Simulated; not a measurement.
**Magnetic state of EuZn2P2 from several starts**

Wanted: the moments of EuZn2P2 and the energy of each order that was tried.

Calculated with an electronic-structure code; LDA with U = 6 eV on Eu f; plane-wave spin-polarised DFT, collinear, default PAW files, self-consistent single point.

**What experiment says.**

“Dipolar Magnetic Interactions and A-type Antiferromagnetic Order in the Zintl Phase Insulator EuZn2P2” (2022, arxiv:2203.12739) reports for EuZn2P2, trigonal anti-La2O3 (CaAl2Si2) type, by magnetisation versus field (Sn-flux-grown single crystal): moment (saturation moment per Eu, both field directions) 7 μB [saturation moment in the field-polarised state, not the zero-field ordered moment].

This is a report of a sequence of runs, with most program output left out.

### 1. The structure

Symmetry: P-3m1, No. 164, trigonal system. The conventional cell has a = 4.064 Å, b = 4.064 Å, c = 6.911 Å, α = 90.00°, β = 90.00°, γ = 120.00°. Eu has 6 P at 3.00 Å nearest. Nearest to Zn lie 4 P at 2.44 to 2.51 Å. Nearest to P lie 4 Zn at 2.44 to 2.51 Å and 3 Eu at 3.00 Å. Farther neighbours are not listed.

### 2. Order 1, typed as ferro +

A self-consistent run from these starting moments shows which magnetic state they lead to.

All moments start parallel, the simplest order.

input.yaml reads:

```yaml
crystal:
  lattice:
    - [4.0641881185, 0.0, 0.0]
    - [-2.0320940593, 3.5196901564, 0.0]
    - [0.0, 0.0, 6.91072704]
  atoms:
    - { symbol: Eu, position: [0.0, 0.0, 0.0], spin: 7.0 }
    - { symbol: Zn, position: [0.66666667, 0.33333333, 0.36594143] }
    - { symbol: Zn, position: [0.33333333, 0.66666667, 0.63405857] }
    - { symbol: P, position: [0.66666667, 0.33333333, 0.72976618] }
    - { symbol: P, position: [0.33333333, 0.66666667, 0.27023382] }
magnetization:
  spin_polarized: true
kpoints:
  mp_grid: { grid: [12, 12, 8] }
hamiltonian:
  xc: lda
  hubbard: { sites: [{ species: Eu, l: f, u_eff: 6.0 }] }
scf:
  occupations: { method: fermi_dirac, width: 0.1 }
checkpoint:
  write: ground.run
  compress: false
  write_wavefunctions: false
  write_every: 100000
```

Run with:

```
$ dft run input.yaml --threads 4 --pin off --max-ram 8192MiB --backend cpu --events-out ev --progress --plain --runs-dir out
```

Wall time 33 s (4 threads of Arm Neoverse V2, shared host); peak memory 1.1 GiB; 2.1 min of CPU time.

Site moment by atom:

```
atom  site moment (μB)
 Eu1              6.85
 Zn2              0.00
 Zn3              0.00
  P4             -0.02
  P5             -0.02
```

The run ends ferromagnetic, with moments up to 6.85 μB.

### 3. Start 2: antiferro q=(0,1/2,0) +−

Wavevectors q are in fractions of the reciprocal vectors of the first cell as typed.

Now an order with opposed moments, at the same cutoff and smearing.

The cell is doubled to 10 atoms to hold this order.

input.yaml, the sections that differ from step 2:

```yaml
crystal:
  lattice:
    - [4.0641881185, 0.0, 0.0]
    - [-4.0641881186, 7.0393803128, 0.0]
    - [0.0, 0.0, 6.91072704]
  atoms:
    - { symbol: Eu, position: [0.0, 0.0, 0.0], spin: 7.0 }
    - { symbol: Eu, position: [0.0, 0.5, 0.0], spin: -7.0 }
    - { symbol: Zn, position: [0.66666667, 0.166666665, 0.36594143] }
    - { symbol: Zn, position: [0.66666667, 0.666666665, 0.36594143] }
    - { symbol: Zn, position: [0.33333333, 0.333333335, 0.63405857] }
    - { symbol: Zn, position: [0.33333333, 0.833333335, 0.63405857] }
    - { symbol: P, position: [0.66666667, 0.166666665, 0.72976618] }
    - { symbol: P, position: [0.66666667, 0.666666665, 0.72976618] }
    - { symbol: P, position: [0.33333333, 0.333333335, 0.27023382] }
    - { symbol: P, position: [0.33333333, 0.833333335, 0.27023382] }
kpoints:
  mp_grid: { grid: [12, 6, 8] }
output:
  write_density: true
  write_potential: true
  elf: true
  volumetric_format: npy
# magnetization, hamiltonian, scf, checkpoint: as in step 2
```

It took 4.5 min on 4 threads; peak memory 3.7 GiB.

Site moment by atom:

```
atom  site moment (μB)
 Eu1              6.85
 Eu2             -6.85
 Zn3              0.00
 Zn4              0.00
 Zn5              0.00
 Zn6              0.00
  P7              0.00
  P8              0.00
  P9              0.00
 P10              0.00
```

The run ends antiferromagnetic, with moments up to 6.85 μB, 1.14 meV an atom above the first run in free energy.

### 4. Energies of the orders

Lowest of the starts tried; no proof of the ground state. Ranking, by row:

```
             typed order        final state  order kept  energy over the lowest (meV an atom)  energy (meV a magnetic atom)  largest moment (μB)  net moment (μB a cell)  atoms
                 ferro +      ferromagnetic         yes                                     0                             0                6.851                       7      5
antiferro q=(0,1/2,0) +-  antiferromagnetic         yes                                 1.144                         5.719                6.848                       0     10
```

### 5. Summary of results

```json
{"lowest state found": "ferromagnetic (typed ferro +)", "largest site moment in that state": "6.85 μB", "net moment a cell in that state": "7 μB", "next state": "antiferromagnetic, 5.72 meV a magnetic atom higher"}
```

In words: Of the runs that finished, the ferromagnetic state from the start «ferro +» lies lowest, with moments up to 6.85 μB, 5.7 meV a magnetic atom below the next, an antiferromagnetic state. The moments on Eu change by no more than 1 % between the orders, so they keep their size.

To bear in mind: Only 2 distinct collinear end states were compared; further patterns, canted and longer-period orders are not in the ranking. Computed site moments are spin alone, and a bulk measurement is set against the net moment of the parallel state; measured ones hold the orbital part as well. The cell is a computed entry of a database, at its computed volume; whether it is the phase that this substance takes at low temperature was not checked, so the results belong to this structure alone. The 4f shell is half filled, so it carries no orbital moment to first order.

Calculation against experiment:

```
                                     quantity  measured  LDA with U = 6 eV on Eu f
moment (net of the parallel state, a Eu) (μB)         7              7.00 (-0.0 %)
```

Measured values from arxiv:2203.12739 (2022).

**Verdict.** The moment matches within 0.05 %. No cell relaxation is part of this session.

[Logs and program files are shortened in this print: banners, set-up blocks, solver, clock and traceback lines can be left out without a mark of their own.]

[Logs are printed without paths, hosts, clocks, repeated set-up lines and the standing remarks that a program may print on its own settings, such as how far it seeks lower states.]

[Hosts, paths, dates, database ids (printed as entryN), source tags and the programs' standing remarks are cut or masked in the printed files.]

[Where a cell is said to come from a database of computed structures, the database is the Materials Project.]
